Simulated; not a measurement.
# Hyperfine shifts in Na3NiPCO7 from spin-polarised DFT

Aim: the shifts that the unpaired electrons of Ni give to the NMR lines of 31P, 23Na and 13C in Na3NiPCO7 at 320 K.

Method: DFT, r2SCAN, plane-wave PAW, default files (PAW set soft_2), collinear spin, scalar-relativistic.

## (1) Set-up

It takes space group P2_1/m (No. 11, monoclinic). Conventional cell: a = 5.127 Å, b = 6.587 Å, c = 8.826 Å, α = 90.00°, β = 90.73°, γ = 90.00°. Ni has 6 O at 2.03 to 2.21 Å nearest. Nearest to P lie 4 O at 1.53 to 1.55 Å. Nearest to Na lie 6 O at 2.34 to 2.69 Å. Na has 7 O at 2.28 to 2.77 Å nearest. Nearest to O lie 1 P at 1.55 Å and 1 Ni at 2.03 Å and 2 Na at 2.41 Å. O has 1 P at 1.53 Å and 1 Ni at 2.03 Å and 2 Na at 2.28 Å nearest. Farther neighbours and most contacts between anions are not listed.

The cell is an entry of the Crystallography Open Database; it need not be the form that is stable at ambient conditions. The atoms were relaxed beforehand at this level of theory at fixed cell, with all moments parallel.

## (2) Saturated spin state

The hyperfine field is read from the state with all Ni moments parallel, which stands for the saturated paramagnet.

input.yaml reads:

```yaml
crystal:
  lattice:
    - [5.127293, 0.0, 0.0]
    - [0.0, 6.586832, 0.0]
    - [-0.1129283528, 0.0, 8.8254875305]
  atoms:
    - { symbol: Ni, position: [0.2204141844, 0.25, 0.3480404446], spin: 2.0 }
    - { symbol: Ni, position: [0.7795858156, 0.75, 0.6519595554], spin: 2.0 }
    - { symbol: P, position: [0.2903119178, 0.75, 0.4157632942] }
    - { symbol: P, position: [0.7096880822, 0.25, 0.5842367058] }
    - { symbol: Na, position: [0.2320263374, 0.75, 0.0818537064] }
    - { symbol: Na, position: [0.7679736626, 0.25, 0.9181462936] }
    - { symbol: Na, position: [0.7485291578, 0.5049381931, 0.2700966868] }
    - { symbol: Na, position: [0.2514708422, 0.0049381931, 0.7299033132] }
    - { symbol: Na, position: [0.2514708422, 0.4950618069, 0.7299033132] }
    - { symbol: Na, position: [0.7485291578, 0.9950618069, 0.2700966868] }
    - { symbol: O, position: [0.4118896254, 0.25, 0.5507362875] }
    - { symbol: O, position: [0.5881103746, 0.75, 0.4492637125] }
    - { symbol: O, position: [0.1449263903, 0.75, 0.5663721984] }
    - { symbol: O, position: [0.8550736097, 0.25, 0.4336278016] }
    - { symbol: O, position: [0.7800351705, 0.0632483824, 0.6831166957] }
    - { symbol: O, position: [0.2199648295, 0.5632483824, 0.3168833043] }
    - { symbol: O, position: [0.2199648295, 0.9367516176, 0.3168833043] }
    - { symbol: O, position: [0.7800351705, 0.4367516176, 0.6831166957] }
    - { symbol: O, position: [0.2931488027, 0.25, 0.9192324573] }
    - { symbol: O, position: [0.7068511973, 0.75, 0.0807675427] }
    - { symbol: O, position: [0.4808303609, 0.25, 0.1499603901] }
    - { symbol: O, position: [0.5191696391, 0.75, 0.8500396099] }
    - { symbol: O, position: [0.0508068496, 0.25, 0.1280751665] }
    - { symbol: O, position: [0.9491931504, 0.75, 0.8719248335] }
    - { symbol: C, position: [0.2756989039, 0.25, 0.0636813665] }
    - { symbol: C, position: [0.7243010961, 0.75, 0.9363186335] }
magnetization:
  spin_polarized: true
kpoints:
  mp_grid: { grid: [5, 4, 3] }
scf:
  lower_state_search: "off"
  occupations: { method: fermi_dirac, width: 0.02 }
hamiltonian:
  xc: r2scan
output:
  efg:
    contact_densities: true
    quadrupole_moments_barn: { Ni: 0.162, Na: 0.104, O: -0.02558 }
  forces: false
  write_density: true
  write_potential: true
  elf: true
  volumetric_format: npy
```

Run with:

```console
$ dft run input.yaml --threads 4 --pin off --max-ram 16384MiB --backend cpu --events-out ev --progress --plain --runs-dir out
```

Numbers of over 12 decimals in the logs are rounded to 6 here.

The log of the run:

```text
[a pick of lines, long numbers rounded; other set-up, energy and force rows are left out]
Functional definition: r2SCAN
Crystal: 26 atoms, lattice volume = 298.060 Å³
Basis set: ecut = 500 eV, 7573 PW (Γ), exchange–correlation on 160×200×288 points (64 copies of the dense FFT grid, shifted against one another)
Symmetry: 4 space group operations
Magnetic group: BNS 11.50 (UNI 57), of the structure as read, at distance tolerance 6.7e-5 Å
k-points: 24 of 60
Functional: x = r2scan, c = r2scan; τ floored in thin density (d = 2e-4 eV/Å³)
SCF iter   1: F=-30480.106830 eV  HF=-30645.425541 eV  |F-HF|=1.65e2  |Δ(HF+E_count)|=         —  Δρ=1.97e-1 (↑7.07e-2 ↓1.97e-1)  dr2=1.83e2  dr2_τ=5.40e-1  dr2_m=1.45e1  M=0.055 μB ∫|m|=0.401 μB  β_m=0.30  ethr=3.10e-3  ⟨swp⟩=6.4  Hψ=24936  notcnv=0  defer=276
preconditioner: auto → Resta (q_TF=auto, 2.535 Å⁻¹)  ε∞=2.7  [insulator: Δε(μ)=0.051 eV  Ē_g=21.163 eV  σ=0.020 eV  W_gap=0.56  n_scr=78 (ndim 8)  ℏωp=27.5 eV  f_vac=0.002  D(μ)=2.38/eV (n_scr^D=8)  ε∞_Penn≈2.7]
SCF iter   2: F=-30605.546516 eV  HF=-30623.589182 eV  |F-HF|=1.80e1  |Δ(HF+E_count)|=    2.18e1  Δρ=6.19e-2 (↑5.15e-2 ↓6.19e-2)  dr2=2.33e1  dr2_τ=5.35e-1  dr2_m=9.10e-1  M=4.000 μB ∫|m|=4.103 μB  β_m=0.30  ethr=3.10e-3  ⟨swp⟩=4.0  Hψ=13035  notcnv=0  defer=1023  κ⁻¹=1.0e0(r=1)
SCF iter   3: F=-30617.713112 eV  HF=-30620.438293 eV  |F-HF|=2.73e0  |Δ(HF+E_count)|=    3.15e0  Δρ=3.52e-2 (↑2.73e-2 ↓3.52e-2)  dr2=7.59e0  dr2_τ=1.16e-1  dr2_m=4.43e-1  M=4.000 μB ∫|m|=4.077 μB  β_m=0.30  ethr=3.10e-3  ⟨swp⟩=3.4  Hψ=12183  notcnv=0  defer=1057  κ⁻¹=8.4e-3(r=2)
SCF iter   4: F=-30619.983386 eV  HF=-30619.905242 eV  |F-HF|=7.81e-2  |Δ(HF+E_count)|=   5.33e-1  Δρ=1.95e-2 (↑1.21e-2 ↓1.95e-2)  dr2=1.41e0  dr2_τ=4.25e-2  dr2_m=2.51e-1  M=4.000 μB ∫|m|=4.086 μB  β_m=1.20  ethr=3.10e-3  ⟨swp⟩=2.6  Hψ=11167  notcnv=0  defer=1129
SCF iter   5: F=-30620.335941 eV  HF=-30619.934886 eV  |F-HF|=4.01e-1  |Δ(HF+E_count)|=   2.96e-2  Δρ=9.96e-3 (↑9.13e-3 ↓9.96e-3)  dr2=7.26e-1  dr2_τ=7.71e-3  dr2_m=2.73e-2  M=4.000 μB ∫|m|=4.213 μB  β_m=1.20  ethr=7.33e-4  ⟨swp⟩=2.9  Hψ=11388  notcnv=0  defer=1121  κ⁻¹=1.0e0(r=1)
SCF iter   6: F=-30620.413321 eV  HF=-30620.245878 eV  |F-HF|=1.67e-1  |Δ(HF+E_count)|=   3.11e-1  Δρ=6.64e-3 (↑6.64e-3 ↓6.53e-3)  dr2=4.10e-1  dr2_τ=3.82e-3  dr2_m=1.54e-3  M=4.000 μB ∫|m|=4.200 μB  β_m=1.20  ethr=3.78e-4  ⟨swp⟩=2.0  Hψ=8374  notcnv=0  defer=1123  κ⁻¹=1.0e-1(r=2)
SCF iter   7: F=-30620.483859 eV  HF=-30620.480816 eV  |F-HF|=3.04e-3  |Δ(HF+E_count)|=   2.35e-1  Δρ=2.00e-3 (↑1.89e-3 ↓2.00e-3)  dr2=4.83e-2  dr2_τ=4.48e-4  dr2_m=4.57e-4  M=4.000 μB ∫|m|=4.179 μB  β_m=1.20  ethr=2.14e-4  ⟨swp⟩=3.2  Hψ=10043  notcnv=0  defer=1123  κ⁻¹=3.5e-2(r=3)
SCF iter   8: F=-30620.488297 eV  HF=-30620.482089 eV  |F-HF|=6.21e-3  |Δ(HF+E_count)|=   1.27e-3  Δρ=9.73e-4 (↑9.73e-4 ↓9.67e-4)  dr2=7.46e-3  dr2_τ=1.53e-4  dr2_m=9.38e-6  M=4.000 μB ∫|m|=4.175 μB  β_m=1.20  ethr=2.51e-5  ⟨swp⟩=2.8  Hψ=11778  notcnv=0  defer=1118  κ⁻¹=3.0e-3(r=4)
SCF iter   9: F=-30620.490066 eV  HF=-30620.487461 eV  |F-HF|=2.60e-3  |Δ(HF+E_count)|=   5.37e-3  Δρ=4.76e-4 (↑4.70e-4 ↓4.76e-4)  dr2=1.61e-3  dr2_τ=4.42e-5  dr2_m=8.52e-6  M=4.000 μB ∫|m|=4.179 μB  β_m=1.20  ethr=3.89e-6  ⟨swp⟩=2.3  Hψ=8980  notcnv=0  defer=1121  κ⁻¹=5.5e-4(r=5)
SCF iter  10: F=-30620.490339 eV  HF=-30620.490021 eV  |F-HF|=3.18e-4  |Δ(HF+E_count)|=   2.56e-3  Δρ=2.77e-4 (↑1.96e-4 ↓2.77e-4)  dr2=4.87e-4  dr2_τ=8.33e-6  dr2_m=1.91e-5  M=4.000 μB ∫|m|=4.180 μB  β_m=1.20  ethr=8.40e-7  ⟨swp⟩=2.1  Hψ=9730  notcnv=0  defer=1121  κ⁻¹=1.9e-4(r=6)
SCF iter  11: F=-30620.490410 eV  HF=-30620.490437 eV  |F-HF|=2.73e-5  |Δ(HF+E_count)|=   4.16e-4  Δρ=1.26e-4 (↑9.32e-5 ↓1.26e-4)  dr2=1.52e-4  dr2_τ=1.26e-6  dr2_m=2.13e-6  M=4.000 μB ∫|m|=4.181 μB  β_m=1.20  ethr=2.54e-7  ⟨swp⟩=2.0  Hψ=9631  notcnv=0  defer=1121  κ⁻¹=4.8e-5(r=7)
SCF iter  12: F=-30620.490435 eV  HF=-30620.490437 eV  |F-HF|=1.92e-6  |Δ(HF+E_count)|=   3.45e-7  Δρ=4.31e-5 (↑4.31e-5 ↓4.10e-5)  dr2=2.03e-5  dr2_τ=2.20e-7  dr2_m=9.64e-8  M=4.000 μB ∫|m|=4.181 μB  β_m=1.20  ethr=7.90e-8  ⟨swp⟩=2.0  Hψ=6969  notcnv=0  defer=1121  κ⁻¹=8.1e-6(r=8)
SCF iter  13: F=-30620.490172 eV  HF=-30620.490168 eV  |F-HF|=4.48e-6  |Δ(HF+E_count)|=   2.69e-4  Δρ=2.39e-5 (↑2.08e-5 ↓2.39e-5)  dr2=3.70e-6  dr2_τ=4.70e-8  dr2_m=4.53e-8  M=4.000 μB ∫|m|=4.181 μB  β_m=1.20  ethr=1.06e-8  ⟨swp⟩=2.3  Hψ=9577  notcnv=0  defer=1121  κ⁻¹=3.8e-6(r=8)
SCF iter  14: F=-30620.490173 eV  HF=-30620.490172 eV  |F-HF|=1.14e-6  |Δ(HF+E_count)|=   4.24e-6  Δρ=1.17e-5 (↑1.05e-5 ↓1.17e-5)  dr2=1.00e-6  dr2_τ=1.25e-8  dr2_m=8.17e-9  M=4.000 μB ∫|m|=4.180 μB  β_m=1.20  ethr=1.93e-9  ⟨swp⟩=2.1  Hψ=9520  notcnv=0  defer=1121  κ⁻¹=2.1e-6(r=8)
SCF iter  15: F=-30620.490173 eV  HF=-30620.490173 eV  |F-HF|=5.31e-9  |Δ(HF+E_count)|=   1.24e-6  Δρ=4.96e-6 (↑4.79e-6 ↓4.96e-6)  dr2=2.34e-7  dr2_τ=2.44e-9  dr2_m=1.48e-9  M=4.000 μB ∫|m|=4.180 μB  β_m=1.20  ethr=5.22e-10  ⟨swp⟩=2.0  Hψ=9469  notcnv=0  defer=1121  κ⁻¹=1.7e-6(r=8)
SCF iter  16: F=-30620.490173 eV  HF=-30620.490173 eV  |F-HF|=1.74e-8  |Δ(HF+E_count)|=   1.05e-8  Δρ=2.22e-6 (↑1.86e-6 ↓2.22e-6)  dr2=4.23e-8  dr2_τ=5.56e-10  dr2_m=9.52e-10  M=4.000 μB ∫|m|=4.180 μB  ethr=5.21e-11  ⟨swp⟩=17.3  Hψ=32509  notcnv=0
[...]
atom   8  Na V_zz =    -0.905359   η = 0.4664   by run symmetry: allowed   C_q = -2.2767 MHz
            electrostatic potential = -979.328942 V   contact ρ = 5892.604529 e/Å³   contact ρ_s (e/Å³): all electrons -0.006902, valence -0.006629
  atom   9  Na V_zz =    -0.905359   η = 0.4664   by run symmetry: allowed   C_q = -2.2767 MHz
            electrostatic potential = -979.328942 V   contact ρ = 5892.604529 e/Å³   contact ρ_s (e/Å³): all electrons -0.006902, valence -0.006629
  atom  10  Na V_zz =    -0.905359   η = 0.4664   by run symmetry: allowed   C_q = -2.2767 MHz
            electrostatic potential = -979.328942 V   contact ρ = 5892.604529 e/Å³   contact ρ_s (e/Å³): all electrons -0.006902, valence -0.006629
  atom  11  O  V_zz =    +9.008711   η = 0.4625   by run symmetry: allowed   C_q = -5.5721 MHz
            electrostatic potential = -620.510116 V   contact ρ = 2150.839453 e/Å³   contact ρ_s (e/Å³): all electrons +0.536536, valence +0.592674
  atom  12  O  V_zz =    +9.008711   η = 0.4625   by run symmetry: allowed   C_q = -5.5721 MHz
            electrostatic potential = -620.510116 V   contact ρ = 2150.839453 e/Å³   contact ρ_s (e/Å³): all electrons +0.536536, valence +0.592674
  atom  13  O  V_zz =    +9.442344   η = 0.2136   by run symmetry: allowed   C_q = -5.8403 MHz
            electrostatic potential = -620.542789 V   contact ρ = 2150.442677 e/Å³   contact ρ_s (e/Å³): all electrons +0.562684, valence +0.614069
  atom  14  O  V_zz =    +9.442344   η = 0.2136   by run symmetry: allowed   C_q = -5.8403 MHz
            electrostatic potential = -620.542789 V   contact ρ = 2150.442677 e/Å³   contact ρ_s (e/Å³): all electrons +0.562684, valence +0.614069
  atom  15  O  V_zz =    +8.834933   η = 0.2244   by run symmetry: allowed   C_q = -5.4646 MHz
            electrostatic potential = -620.576103 V   contact ρ = 2150.948004 e/Å³   contact ρ_s (e/Å³): all electrons +0.582743, valence +0.644811
  atom  16  O  V_zz =    +8.834933   η = 0.2244   by run symmetry: allowed   C_q = -5.4646 MHz
            electrostatic potential = -620.576103 V   contact ρ = 2150.948004 e/Å³   contact ρ_s (e/Å³): all electrons +0.582743, valence +0.644811
  atom  17  O  V_zz =    +8.834933   η = 0.2244   by run symmetry: allowed   C_q = -5.4646 MHz
            electrostatic potential = -620.576103 V   contact ρ = 2150.948004 e/Å³   contact ρ_s (e/Å³): all electrons +0.582743, valence +0.644811
  atom  18  O  V_zz =    +8.834933   η = 0.2244   by run symmetry: allowed   C_q = -5.4646 MHz
            electrostatic potential = -620.576103 V   contact ρ = 2150.948004 e/Å³   contact ρ_s (e/Å³): all electrons +0.582743, valence +0.644811
  atom  19  O  V_zz =   +11.899141   η = 0.9340   by run symmetry: allowed   C_q = -7.3599 MHz
            electrostatic potential = -619.910820 V   contact ρ = 2151.149132 e/Å³   contact ρ_s (e/Å³): all electrons +0.019189, valence +0.033650
  atom  20  O  V_zz =   +11.899141   η = 0.9340   by run symmetry: allowed   C_q = -7.3599 MHz
            electrostatic potential = -619.910820 V   contact ρ = 2151.149132 e/Å³   contact ρ_s (e/Å³): all electrons +0.019189, valence +0.033650
  atom  21  O  V_zz =   +11.368054   η = 0.5931   by run symmetry: allowed   C_q = -7.0314 MHz
            electrostatic potential = -619.840118 V   contact ρ = 2151.725558 e/Å³   contact ρ_s (e/Å³): all electrons +0.304605, valence +0.385405
  atom  22  O  V_zz =   +11.368054   η = 0.5931   by run symmetry: allowed   C_q = -7.0314 MHz
            electrostatic potential = -619.840118 V   contact ρ = 2151.725558 e/Å³   contact ρ_s (e/Å³): all electrons +0.304605, valence +0.385405
  atom  23  O  V_zz =   +11.180851   η = 0.5805   by run symmetry: allowed   C_q = -6.9156 MHz
            electrostatic potential = -619.820856 V   contact ρ = 2151.795339 e/Å³   contact ρ_s (e/Å³): all electrons +0.379854, valence +0.478898
  atom  24  O  V_zz =   +11.180851   η = 0.5805   by run symmetry: allowed   C_q = -6.9156 MHz
            electrostatic potential = -619.820856 V   contact ρ = 2151.795339 e/Å³   contact ρ_s (e/Å³): all electrons +0.379854, valence +0.478898
  atom  25  C  V_zz =    +2.977215   η = 0.0696   by run symmetry: allowed
            electrostatic potential = -408.153243 V   contact ρ = 865.043876 e/Å³   contact ρ_s (e/Å³): all electrons -0.038784, valence -0.041078
  atom  26  C  V_zz =    +2.977215   η = 0.0696   by run symmetry: allowed
            electrostatic potential = -408.153243 V   contact ρ = 865.043876 e/Å³   contact ρ_s (e/Å³): all electrons -0.038784, valence -0.041078
--- Band table (eV; the first three rows and the last of 48) ---
  k-point 0 ↑: bands = ["-102.6828", "-102.6828", "-61.6315", "-61.6315", "-61.5615", "-61.5615", "-61.5337", "-61.5337", "-47.4312", "-47.4311", "-46.8969", "-46.8968", "-46.8932", "-46.8932", "-18.7887", "-18.7584", "-17.9128", "-17.9090", "-17.8705", "-17.8648", "-17.8371", "-17.8353", "-17.4546", "-17.4340", "-17.4010", "-17.3731", "-17.3534", "-17.3503", "-17.3362", "-17.3358", "-17.3147", "-17.3128", "-17.2932" [...]
  k-point 1 ↑: bands = ["-102.6828", "-102.6828", "-61.6315", "-61.6315", "-61.5615", "-61.5615", "-61.5337", "-61.5337", "-47.4312", "-47.4311", "-46.8969", "-46.8968", "-46.8932", "-46.8932", "-18.7888", "-18.7594", "-17.9128", "-17.9090", "-17.8705", "-17.8647", "-17.8371", "-17.8322", "-17.4748", "-17.4447", "-17.3856", "-17.3601", "-17.3520", "-17.3362", "-17.3357", "-17.3350", "-17.3146", "-17.3129", "-17.2932" [...]
  k-point 2 ↑: bands = ["-102.6828", "-102.6828", "-61.6315", "-61.6315", "-61.5615", "-61.5615", "-61.5337", "-61.5337", "-47.4312", "-47.4311", "-46.8964", "-46.8963", "-46.8937", "-46.8937", "-18.7847", "-18.7633", "-17.9114", "-17.9088", "-17.8695", "-17.8655", "-17.8362", "-17.8349", "-17.4386", "-17.4287", "-17.3954", "-17.3675", "-17.3519", "-17.3486", "-17.3391", "-17.3359", "-17.3191", "-17.3147", "-17.3132" [...]
  k-point 23 ↓: bands = ["-99.4977", "-99.4977", "-58.5856", "-58.5856", "-58.5307", "-58.5307", "-58.5054", "-58.5054", "-47.4306", "-47.4306", "-46.8956", "-46.8956", "-46.8948", "-46.8948", "-18.7496", "-18.7496", "-17.9093", "-17.9093", "-17.8676", "-17.8676", "-17.7846", "-17.7846", "-17.4258", "-17.4258", "-17.3642", "-17.3642", "-17.3621", "-17.3621", "-17.3461", "-17.3461", "-17.3356", "-17.3356", "-17.3171", [...]
[key lines of the parts left out:]
SCF converged after 16 iterations
Magnetization: 4.0000 μB (98.0000 up, 94.0000 down)
Free energy (F): -30620.490173 eV
Fermi energy:    6.537993 eV
```

Elapsed: 64 s, on 4 threads of Intel Xeon Platinum 8559C (Emerald Rapids), shared host; peak memory 2.8 GiB.

The cell holds 4.00 μB on 2 Ni, so S = 1.00. The contact field is B = (2μ₀/3) μB ρ_s, 7.769 T for 1 e/Å³, and A_iso = γB/(2πS) sums over all ions. The valence part leaves out the polarisation of the shells that the files keep in the core (H has none; for Li and Na most or all inner electrons count as valence):

| site | atom | atoms in cell | links to Ni | field (T) | valence part (T) | A_iso (MHz) |
| --- | --- | --- | --- | --- | --- | --- |
| P | 3 | 2 | 4 Ni through links of 129 to 136° (3) and 142° (1) | 1.36 | 1.29 | 23.5 |
| Na(1) | 5 | 2 | 4 Ni through links of 128° (2), 166° (1) and 178° (1) | 0.130 | 0.122 | 1.47 |
| Na(2) | 7 | 4 | 3 Ni through links of 78 to 83° (3), 89° (2) and 114° (1) | -0.0536 | -0.0515 | -0.604 |
| C | 25 | 2 | 1 Ni through links of 88 to 93° (2) | -0.301 | -0.319 | -3.23 |
| O(1) | 11 | 2 | bonded to 1 Ni at 2.03 Å | 4.17 | 4.60 | -24.1 |
| O(2) | 13 | 2 | bonded to 1 Ni at 2.03 Å | 4.37 | 4.77 | -25.2 |
| O(3) | 15 | 4 | bonded to 1 Ni at 2.08 Å | 4.53 | 5.01 | -26.1 |
| O(4) | 19 | 2 | no Ni within 3.2 Å | 0.149 | 0.261 | -0.861 |
| O(5) | 21 | 2 | bonded to 1 Ni at 2.21 Å | 2.37 | 2.99 | -13.7 |
| O(6) | 23 | 2 | bonded to 1 Ni at 2.12 Å | 2.95 | 3.72 | -17.0 |

Spin density in the ac plane at fractional y = 0.250, with atoms of Ni and P and Na and O and C within 0.2 Å of it.

Values in e/Å³, 24 rows by 14 columns, each cell a mean:
```
0.0 0.0 0.0 0.0 0.0 0.0 0.0 0.0 0.0 0.0 0.0 0.0 0.0 0.0
0.0 0.0 0.0 0.0 0.0 0.0 0.0 0.0 0.0 0.0 0.0 0.0 0.0 0.0
0.0 0.0 0.0 0.0 0.0 0.0 0.0 0.0 0.0 0.0 0.0 0.0 0.0 0.0
0.0 0.0 0.0 0.0 0.0 0.0 0.0 0.0 0.0 0.0 0.0 0.0 0.0 0.0
0.0 0.0 0.0 0.0 0.0 0.0 0.0 0.0 0.0 0.0 0.0 0.0 0.0 0.0
0.0 0.0 0.0 0.0 0.0 0.0 0.0 0.0 0.0 0.0 0.0 0.0 0.0 0.0
0.0 0.0 0.0 0.0 0.0 0.0 0.0 0.0 0.0 0.0 0.0 0.0 0.0 0.0
0.0 0.0 0.0 0.0 0.0 0.0 0.0 0.0 0.0 0.0 0.0 0.0 0.0 0.0
0.0 0.0 0.0 0.0 0.0 0.0 0.0 0.0 0.0 0.0 0.0 0.0 0.0 0.0
0.0 0.0 0.0 0.0 0.0 0.0 0.0 0.0 0.0 0.0 0.0 0.0 0.0 0.0
0.0 0.0 0.0 0.0 0.0 0.1 0.1 0.0 0.0 0.0 0.0 0.0 0.0 0.0
0.0 0.0 0.0 0.0 0.0 0.1 0.1 0.0 0.0 0.0 0.0 0.0 0.0 0.0
0.0 0.0 0.0 0.0 0.0 0.0 0.0 0.0 0.0 0.0 0.0 0.0 0.0 0.1
0.0 0.1 0.2 0.3 0.3 0.0 0.0 0.0 0.0 0.0 0.0 0.0 0.1 0.1
0.0 0.4 1.6 2.5 1.1 0.1 0.0 0.0 0.0 0.0 0.0 0.0 0.0 0.0
0.0 0.2 2.6 5.0 1.7 0.2 0.0 0.0 0.0 0.0 0.0 0.0 0.0 0.0
0.0 0.2 1.3 1.4 0.9 0.2 0.0 0.0 0.0 0.0 0.0 0.0 0.0 0.0
0.0 0.1 0.2 0.1 0.1 0.0 0.0 0.0 0.0 0.0 0.0 0.0 0.0 0.0
0.0 0.0 0.0 0.0 0.0 0.0 0.0 0.0 0.0 0.0 0.0 0.0 0.0 0.0
0.1 0.1 0.0 0.0 0.0 0.0 0.1 0.1 0.0 0.0 0.0 0.0 0.0 0.0
0.1 0.1 0.0 0.0 0.0 0.0 0.0 0.1 0.0 0.0 0.0 0.0 0.0 0.0
0.1 0.0 0.0 0.0 0.0 0.0 0.0 0.0 0.0 0.0 0.0 0.0 0.0 0.0
0.0 0.0 0.0 0.0 0.0 0.0 0.0 0.0 0.0 0.0 0.0 0.0 0.0 0.0
0.0 0.0 0.0 0.0 0.0 0.0 0.0 0.0 0.0 0.0 0.0 0.0 0.0 0.0
```
Columns run along a (5.1 Å), rows up along c (8.8 Å). Atoms in or near the plane, at fractional coordinates: Ni at (0.22, 0.35), P at (0.71, 0.58), Na at (0.77, 0.92), O at (0.41, 0.55), O at (0.86, 0.43), O at (0.29, 0.92), O at (0.48, 0.15), O at (0.05, 0.13), C at (0.28, 0.06).

(Part 1 of 2 ends here.)

[Logs are printed without paths, hosts, clocks, repeated set-up lines and the standing remarks that a program may print on its own settings, such as how far it seeks lower states.]

[Hosts, paths, dates, database ids (printed as entryN), source tags and the programs' standing remarks are cut or masked in the printed files.]
